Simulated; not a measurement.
# Sharvin conductance of Ta (Im-3m), part 2 of 2

Wanted: the ballistic conductance of Ta (Im-3m) along low-index directions, as a figure of merit for narrow wires.

unnamed code; plane-wave DFT, RPBE, PAW files; ballistic transport by layer matching (Landauer), zero bias.

So far, lead conductance per cell (G₀): step 3 (current along the normal of (100)) 2.54.

**5. Current along the normal of (111)**

The cell is set up so that its first two vectors span the (111) plane. A perfect crystal passes every channel, so the count of right-moving states at the Fermi level is the result.

System of this step: Ta. It takes space group Im-3m (No. 229, cubic). The conventional cell has a = 3.303 Å, b = 3.303 Å, c = 3.303 Å, α = 90.00°, β = 90.00°, γ = 90.00°. Nearest to Ta lie 8 Ta at 2.86 Å. built on the (1 1 1) plane.

The input, input.yaml:

```yaml
crystal:
  lattice:
    - [4.6705251426, 0.0, 0.0]
    - [-2.3352625713, 4.0447934225, 0.0]
    - [0.0, 0.0, 2.8601008575]
  atoms:
    - { symbol: Ta, position: [0.0, 0.0, 0.0] }
    - { symbol: Ta, position: [0.3333333333, 0.6666666667, 0.3333333333] }
    - { symbol: Ta, position: [0.6666666667, 0.3333333333, 0.6666666667] }
hamiltonian:
  xc: rpbe
scf:
  occupations: { method: fermi_dirac, width: 0.05 }
kpoints:
  mp_grid: { grid: [10, 10, 14] }
output:
  transmission:
    leads: [[0, 0]]
    kmesh: [20, 20]
    e_range: [-0.27, 0.27]
    de: 0.036
```

The run is started by

```sh
> dft run input.yaml --threads 2 --pin off --max-ram 4096MiB --backend cpu --events-out ev --progress --plain --runs-dir out
```

Numbers of over 12 decimals in the logs are rounded to 6 here.

Log:

```text
[...]
Crystal: 3 atoms, lattice volume = 54.031 Å³
Basis set: ecut = 420 eV, 1071 PW (Γ)
Bands: 24, of which v1, the nominal top of the filled ones, is band 20 counted from 1 (19 counted from 0)
Symmetry: 36 space group operations
[...]
k-points: 160 of 1400
[...]
SCF iter   1: F=—  HF=-29834.395241 eV  |F-HF|=—  |Δ(HF+E_count)|=         —  Δρ=2.77e-3  dr2=1.36e-3  ethr=1.77e-3  ⟨swp⟩=4.7  Hψ=16070  notcnv=0
[...]
SCF iter   6: F=-29834.396163 eV  HF=-29834.396163 eV  |F-HF|=6.18e-11  |Δ(HF+E_count)|=   5.40e-8  Δρ=7.53e-7  dr2=1.04e-10  ethr=1.39e-10  ⟨swp⟩=1.0  Hψ=11331  notcnv=0
SCF 1 converged in 6 iterations: F = -29834.396163 eV  dr2 = 1.04e-10
[...]
transmission: 30 of 264 steps passed
transmission: 54 of 264 steps passed
[...]
transmission: 264 of 264 steps passed
SCF converged after 6 iterations
Free energy (F): -29834.396163 eV
[...]
Internal energy: -29834.365692 eV  (E = F + TS)
E sigma→0 (E₀):  -29834.380927 eV
Entropy (-TS):   -0.030471 eV (-10.157 meV/atom)
Fermi energy:    18.743263 eV
[...]
--- Band table (eV; the first three rows and the last of 160) ---
  k-point 0: bands = [... 16 lower, 17.6995, 17.6995, 17.6995, 19.4840, 19.4853, 19.4853, 22.7653, 22.7653]
  k-point 1: bands = [... 16 lower, 17.3862, 17.8071, 17.8071, 19.4072, 19.4072, 19.6593, 22.6841, 22.6841]
  k-point 2: bands = [... 16 lower, 17.4924, 17.7475, 17.7475, 19.1630, 19.1630, 20.1845, 22.5366, 22.5366]
  k-point 159: bands = [... 16 lower, 18.1556, 18.1556, 18.3972, 18.3972, 18.9352, 20.4830, 21.0435, 21.0435]
--- Transmission ---
  basis      : 163 plane waves across, 6 finite elements along
  points     : 44, standing for a mesh of 20 x 20
[...]
crystal 0  : Ta3, at the sites [0, 0], period 2.8601 Å: whole cells are its period
[...]
filled         : 16.2 meV over the level at which it is neutral
    channels       : 4.162500e0 a spin
[...]
```

The job ended after 5.9 min (2 threads of Arm Neoverse V1, shared host; peak memory 0.42 GiB).

This step gave:

- free energy: -29834.3962 eV
- energy at zero smearing: -29834.3809 eV
- Fermi energy: 18.74 eV
- cell area: 18.89 Å²
- ballistic conductance of the lead: 1.73e15 S/m²
- estimated errors of the lead's conductance: 0, 2.5, 1 % (band edges, k-mesh, distance from neutral)
- lead conductance per cell: 4.216 G₀

Per spin. Open channels, zone mean, lead against energy, zero at the Fermi level:

```csv
energy (eV),"open channels, zone mean, lead"
-0.270,5.03
-0.234,5.00
-0.198,4.96
-0.162,4.85
-0.126,4.69
-0.090,4.49
-0.054,4.27
-0.018,4.30
0.018,4.16
0.054,4.07
0.090,3.89
0.126,3.82
0.162,3.73
0.198,3.67
0.234,3.55
0.270,3.37
```

Open channels over k1 and k2. At -0.0180 eV from the Fermi level (the log's summary may quote the solved energy on the other side of it).

Values, 12 rows by 16 columns, each cell a mean:
```
4.08 4.64 5.00 5.00 5.08 5.24 5.00 5.00 4.40 4.24 4.00 4.00 3.92 3.76 4.00 4.00
4.20 5.00 5.00 5.00 5.16 5.56 5.08 5.00 5.00 4.92 4.44 4.04 3.80 3.08 3.56 3.96
3.72 5.00 5.00 5.00 5.00 4.20 3.48 4.76 5.00 5.00 5.00 4.68 3.44 3.60 3.60 3.92
4.20 5.24 5.84 4.56 4.20 3.72 3.00 3.00 4.20 4.20 4.56 5.76 4.88 4.24 4.00 4.00
4.20 5.00 5.12 4.72 3.32 3.00 3.00 3.00 3.00 3.00 3.00 4.76 5.00 4.92 4.44 4.04
4.08 4.64 5.00 5.00 4.84 3.72 3.00 3.00 3.00 3.00 3.00 4.60 5.00 5.00 5.00 4.20
4.00 4.24 4.84 5.00 5.00 4.20 3.00 3.00 3.00 3.00 3.00 3.00 4.36 5.00 5.00 5.00
4.00 4.00 4.12 4.68 5.16 4.92 3.48 3.40 3.32 3.00 3.00 3.32 3.48 4.60 5.44 5.04
3.52 4.00 4.00 4.00 4.12 5.40 5.16 5.00 4.84 3.72 3.00 4.60 5.00 5.16 5.40 5.08
4.00 3.76 3.16 3.00 4.00 4.24 4.84 5.00 5.00 5.00 4.52 5.16 5.00 5.00 5.00 5.00
4.00 4.00 3.88 3.32 4.00 4.00 4.12 4.68 4.84 5.00 5.12 5.68 5.00 5.00 5.00 4.84
4.00 4.00 4.00 4.00 3.52 4.00 4.00 4.00 4.08 4.40 4.40 4.40 3.92 4.40 4.40 4.08
```
Columns: k1 (b1) from -0.5 to 0.45; rows upwards: k2 (b2) from -0.5 to 0.45.

K parallel (0, 0); listed up to 1.5 Å⁻¹. Im kz of the slowest decaying states against energy, zero at the Fermi level:

```csv
energy (eV),decay 1 (Å⁻¹),decay 2 (Å⁻¹),decay 3 (Å⁻¹),decay 4 (Å⁻¹)
-0.270,0.244,0.377,0.400,1.04
-0.234,0.249,0.370,0.408,1.04
-0.198,0.253,0.363,0.417,1.03
-0.162,0.257,0.356,0.425,1.02
-0.126,0.261,0.349,0.432,1.02
-0.090,0.264,0.342,0.439,1.01
-0.054,0.268,0.334,0.447,1.00
-0.018,0.272,0.327,0.453,0.995
0.018,0.275,0.319,0.460,0.988
0.054,0.278,0.311,0.466,0.981
0.090,0.281,0.302,0.472,0.973
0.126,0.285,0.294,0.478,0.966
0.162,0.285,0.288,0.484,0.958
0.198,0.276,0.290,0.489,0.950
0.234,0.267,0.293,0.495,0.942
0.270,0.257,0.296,0.500,0.934
```

The ballistic conductance of the lead is 1.7e15 S/m², 1.2 % under the 1.7e15 S/m² of the last finished run, within the error estimates, leads' steps apart, of 3.7 and 2.5 %.

**6. Current along the normal of (221)**

The cell is set up so that its first two vectors span the (221) plane. A perfect crystal passes every channel, so the count of right-moving states at the Fermi level is the result.

System of this step: Ta. Symmetry: Im-3m, No. 229, cubic system. Conventional cell: a = 3.303 Å, b = 3.303 Å, c = 3.303 Å, α = 90.00°, β = 90.00°, γ = 90.00°. Nearest to Ta lie 8 Ta at 2.86 Å. built on the (2 2 1) plane.

The input, input.yaml:

```yaml
crystal:
  lattice:
    - [4.6705251426, 0.0, 0.0]
    - [2.3352625713, 7.0057877138, 0.0]
    - [0.0, -0.7784208571, 2.7521333333]
  atoms:
    - { symbol: Ta, position: [0.0, 0.0, 0.0] }
    - { symbol: Ta, position: [0.6, 0.8, 0.2] }
    - { symbol: Ta, position: [0.2, 0.6, 0.4] }
    - { symbol: Ta, position: [0.8, 0.4, 0.6] }
    - { symbol: Ta, position: [0.4, 0.2, 0.8] }
hamiltonian:
  xc: rpbe
scf:
  occupations: { method: fermi_dirac, width: 0.05 }
kpoints:
  mp_grid: { grid: [9, 6, 14] }
output:
  transmission:
    leads: [[0, 0]]
    kmesh: [20, 12]
    e_range: [-0.27, 0.27]
    de: 0.036
```

Log:

```text
Warning: crystal.symmetry: narrowed to the stabiliser of the k-point mesh — unitary ops 20 → 10; excluded 10 operations that carry a point of the 9×6×14 mesh (shift [0, 0, 0]) off the mesh (the run samples exactly the mesh kpoints.mp_grid names, as under crystal.symmetry.detect: false, and its converged state has the mesh's symmetry, not the crystal's; ε∞, the Born charges and the force constants of a linear response (`dielectric:` by the response, `phonons.method: dfpt`) are averaged over those of the crystal's operations that the state keeps within a tolerance, where `mesh_tensors`, `unaveraged_element` or `gamma_mean_max_change_ev_ang2` stands beside them; [rest of the remark cut]
Engine: dft, aarch64-unknown-linux-gnu
Pseudopotentials: kind: paw
Pseudopotential: Ta, paw, valence charge 13, recommended cutoff 420 eV (normal), Ta.paw
Functional definition: RPBE
  parameter kappa = 0.804
  parameter beta = 0.066725
  exchange = rpbe_x(kappa = kappa, mu = beta*pi^2/3)
  correlation = pbe_c(beta = beta)
Crystal: 5 atoms, lattice volume = 90.052 Å³
Basis set: ecut = 420 eV, 1775 PW (Γ)
Bands: 39, of which v1, the nominal top of the filled ones, is band 33 counted from 1 (32 counted from 0)
Symmetry: 10 space group operations
k-points: 380 of 756
Non-local potential: Ta, projectors of the file, l = 0: 3, l = 1: 2, l = 2: 2, l = 3: 1
PAW form: soft (Blöchl's): semilocal exchange-correlation on the pseudo side does not see the compensation charge
PAW frozen core: Ta, regenerated for the run's functional, and the local potential with it (the file was generated under x = pbe(κ = 0.804, μ = 0.219515), c = pbe(β = 0.066725))
PAW one-centre angular grid: Ta, 590 points (default); XC on 64 Gauss nodes
Initial density: superposition of atomic densities (neutral atoms: chi_scale 0, normalization atom), corrected by the library's trained network
Initial wavefunctions: pseudopotential atomic-orbital guess
Functional: x = rpbe, c = pbe(β = 0.066725)
SCF iter   1: F=—  HF=-49723.991240 eV  |F-HF|=—  |Δ(HF+E_count)|=         —  Δρ=2.78e-3  dr2=2.39e-3  ethr=1.77e-3  ⟨swp⟩=4.8  Hψ=56549  notcnv=0  defer=15
preconditioner: auto → Kerker (q_TF=auto, 2.584 Å⁻¹)  [metal: Δε(μ)=0.001 eV  Ē_g=4.160 eV  σ=0.050 eV  W_gap=0.01  n_scr=22 (ndim 8)  ℏωp=19.6 eV  f_vac=0.000  D(μ)=6.02/eV (n_scr^D=60)]
SCF iter   2: F=—  HF=-49723.991747 eV  |F-HF|=—  |Δ(HF+E_count)|=   5.07e-4  Δρ=1.70e-3  dr2=1.02e-3  ethr=3.68e-6  ⟨swp⟩=2.0  Hψ=29957  notcnv=0  defer=51
SCF iter   3: F=—  HF=-49723.992537 eV  |F-HF|=—  |Δ(HF+E_count)|=   7.90e-4  Δρ=2.08e-4  dr2=2.47e-5  ethr=1.58e-6  ⟨swp⟩=2.8  Hψ=27748  notcnv=0  defer=51
SCF iter   4: F=—  HF=-49723.992516 eV  |F-HF|=—  |Δ(HF+E_count)|=   2.10e-5  Δρ=3.25e-5  dr2=4.69e-7  ethr=3.80e-8  ⟨swp⟩=2.0  Hψ=24962  notcnv=0  defer=51
iter 5 did not close the SCF: its close was put off for the readings that it lacked (scf_convergence_deferred on its scf_iter line)
SCF iter   5: F=-49723.992516 eV  HF=-49723.992516 eV  |F-HF|=1.69e-8  |Δ(HF+E_count)|=   3.08e-8  Δρ=7.42e-6  dr2=8.52e-9  ethr=7.21e-10  ⟨swp⟩=1.7  Hψ=19614  notcnv=0  defer=51
SCF iter   6: F=-49723.992516 eV  HF=-49723.992516 eV  |F-HF|=3.64e-11  |Δ(HF+E_count)|=   1.96e-8  Δρ=9.31e-7  dr2=3.70e-10  ethr=1.31e-11  ⟨swp⟩=2.7  Hψ=44515  notcnv=0
SCF 1 converged in 6 iterations: F = -49723.992516 eV  dr2 = 3.70e-10
[...]
transmission: 52 of 488 steps passed
transmission: 100 of 488 steps passed
[...]
transmission: 392 of 488 steps passed
WARN: the run was ended behind the SCF: a stop after 412 completed steps of the transmission. The result of record stands; what else was asked for is given out only as far as it was finished by then, or is formed of that. The run will not end as completed
SCF converged after 6 iterations
Free energy (F): -49723.992516 eV
Harris-Foulkes:  -49723.992516 eV  (|F-HF|=3.64e-11)
Internal energy: -49723.942232 eV  (E = F + TS)
E sigma→0 (E₀):  -49723.967374 eV
Entropy (-TS):   -0.050284 eV (-10.057 meV/atom)
Fermi energy:    18.736240 eV
--- Per-component energies (eV) ---
  E_band       = -511.582652
  E_kinetic    = 1831.809398
  E_local      = -2732.960407  (includes V_loc(G=0)·N_el)
  E_nonlocal   = 70.003717
  E_hartree    = 950.582449
  E_xc         = -1094.534797
  E_vxc        = -1020.552367  (∫ρ·V_xc dr)
  E_paw        = -42044.647051  (= ΣΔE_a)
  E_vpaw       = -561.047750  (= ΣTr[D̂ρ^β])
  E_aug_tail   = 0.000810  (compensation charges beyond the density's cutoff)
  E_ewald      = -6704.057217
  E_core_change = -0.139133  (= ΣΔE_core)
  E_smearing   = -0.050284  (= −TS)
  E_closure    = 0.000000  (closes the sum)
  Σ components = -49723.992516   (vs F -49723.992516, Δ=0.00e0)
--- Band table (eV; the first three rows and the last of 380) ---
  k-point 0: bands = [... 29 lower, 18.0844, 18.0844, 18.7633, 18.7633, 19.4831, 19.4858, 19.4862, 21.9266, ... 2 higher]
  k-point 1: bands = [... 29 lower, 17.8081, 18.1497, 18.5700, 19.0511, 19.3856, 19.4291, 19.6615, 21.0892, ... 2 higher]
  k-point 2: bands = [... 29 lower, 17.9670, 18.0292, 18.9359, 19.0989, 19.1679, 19.2277, 20.1928, 20.3520, ... 2 higher]
  k-point 379: bands = [... 29 lower, 18.0342, 18.3853, 18.4265, 18.6927, 18.9230, 19.7253, 20.9012, 21.9682, ... 2 higher]
Error: SIGTERM received: cancelled by the caller after 412 completed steps of the transmission, in an analysis behind the self-consistent cycle: that cycle's result was reported, and what else the deck asks for behind it is given out only as far as it was finished by then, or is formed of that: a resume of the run directory makes the rest
```

Wall time 59 min (2 threads); peak memory 0.99 GiB.

The run was cut off at the time limit after its SCF cycle had converged; no result of it is taken.

The program's message: “Error: SIGTERM received: cancelled by the caller after 412 completed steps of the transmission, in an analysis behind the self-consistent cycle: that cycle's result was reported, and what else the dec …”

**7. Figures of merit**

This step: plane-wave DFT, RPBE, PAW files; ballistic transport by layer matching (Landauer), zero bias; Drude sums at 300 K from the states by energy.

Numbers from this step:

```
neutral level                                   : -0.01179 eV from the run's Fermi level
DOS at the Fermi level                          : 1.285 states/eV a cell
DOS at the Fermi level per atom                 : 1.285 states/eV an atom
plasma energies                                 : 8.833, 8.833, 8.833 eV
r.m.s. Fermi speed                              : 647044 m/s
resistivity × relaxation time, principal values : 6.27e-22, 6.27e-22, 6.27e-22 Ω m s
resistivity × relaxation time                   : 6.27e-22 Ω m s
```

Conductivity over relaxation time, 300 K, Cartesian axes of the cell (S/(m s)):

```
1594710000000000065536                  -3010                   3010
                 -3010 1594710000000000065536                   3010
                  3010                   3010 1594710000000000065536
```

Density of states, thermal kernel of 300 K against energy, zero at the neutral level; read off at these points:

energy (eV), density of states, thermal kernel of 300 K (states/eV a cell) and a bar from the least value:
```
    -1.50       2.02 ########################
    -1.40       2.47 ##############################
    -1.35       2.29 ############################
    -1.25       1.81 #####################
    -1.20       1.63 ##################
    -1.10       1.44 ################
    -1.00       1.35 ###############
    -0.95       1.33 ##############
    -0.85       1.33 ##############
    -0.75       1.35 ###############
    -0.70       1.37 ###############
    -0.60       1.41 ###############
    -0.55       1.42 ################
    -0.45       1.56 #################
    -0.35       1.96 #######################
    -0.30       2.04 ########################
    -0.20       1.79 #####################
    -0.10       1.50 #################
    -0.05       1.38 ###############
     0.00       1.28 ##############
     0.05       1.21 #############
     0.10       1.15 ############
     0.20       1.04 ##########
     0.30       0.95 #########
     0.35       0.91 #########
     0.45       0.84 ########
     0.55       0.78 #######
     0.60       0.75 ######
     0.70       0.58 ####
     0.75       0.46 ##
     0.85       0.36 #
     0.95       0.34 #
     1.00       0.33 
     1.10       0.32 
     1.20       0.31 
     1.25       0.31 
     1.35       0.30 
     1.40       0.30 
     1.50       0.30
```

Squared plasma energy, xx = yy = zz against chemical potential, zero at the neutral level:

```csv
chemical potential (eV),"squared plasma energy, xx = yy = zz (eV²)"
-1.50,32.9
-1.40,39.6
-1.30,43.7
-1.20,46.3
-1.10,48.4
-1.00,50.7
-0.90,53.2
-0.80,55.5
-0.65,57.0
-0.55,56.9
-0.45,60.5
-0.35,70.4
-0.25,78.1
-0.15,80.0
-0.05,79.1
0.00,78.0
0.05,76.8
0.15,73.6
0.25,69.8
0.35,65.4
0.45,60.5
0.55,55.0
0.65,49.0
0.80,42.4
0.90,39.9
1.00,38.0
1.10,36.7
1.20,35.8
1.30,35.5
1.40,35.7
1.50,36.5
```

The last column is rho x lambda for a spherical Fermi surface alone. Sharvin, by row:

```csv
run,G per area (S/m²),0.75 / (G per area) (Ω m²)
hkl100,1.80e15,4.16e-16
hkl110,1.75e15,4.29e-16
hkl111,1.73e15,4.34e-16
```

**8. What came out**

```json
{
  "Sharvin conductance along the normal of (100)": "1.8e15 S/m²",
  "Sharvin conductance along the normal of (110)": "1.7e15 S/m²",
  "Sharvin conductance along the normal of (111)": "1.7e15 S/m²",
  "DOS at the Fermi level per atom": "1.28 states/eV an atom",
  "r.m.s. Fermi speed": "6.5e5 m/s",
  "resistivity × relaxation time": "6.3e-22 Ω m s"
}
```

Ta (Im-3m) conducts ballistically at 1.7 to 1.8×10¹⁵ S/m², above copper's free-electron value, G0 k_F²/4π = 1.14×10¹⁵ S/m² for k_F = 1.36 Å⁻¹. The mean over these directions is 1.8×10¹⁵ S/m²; for a spherical Fermi surface 3/(4 G/A) would give ρλ = 4.3×10⁻¹⁶ Ω m², and narrow wires want a small ρλ. The best direction conducts 4.2 % more than the worst; with an error estimate of up to 3.7 % on each value, that isn't resolved. This Fermi surface has several sheets, so the spherical formula is a guide alone. Not obtained: the (221) direction, whose run ended before the conductance. With the measured resistivity, 13.5 µΩ cm at 300 K (CRC Handbook of Chemistry and Physics, 84th ed., 2003, Electrical Resistivity of Pure Metals), ρτ gives a relaxation time of 4.6 fs and a mean free path near 3.0 nm. A ballistic conductance counts channels; it says nothing of how often electrons scatter. Spin-orbit coupling is left out, which matters for Ta.

[Logs are printed without paths, hosts, clocks, repeated set-up lines and the standing remarks that a program may print on its own settings, such as how far it seeks lower states.]

[Hosts, paths, dates, database ids (printed as entryN), source tags and the programs' standing remarks are cut or masked in the printed files.]
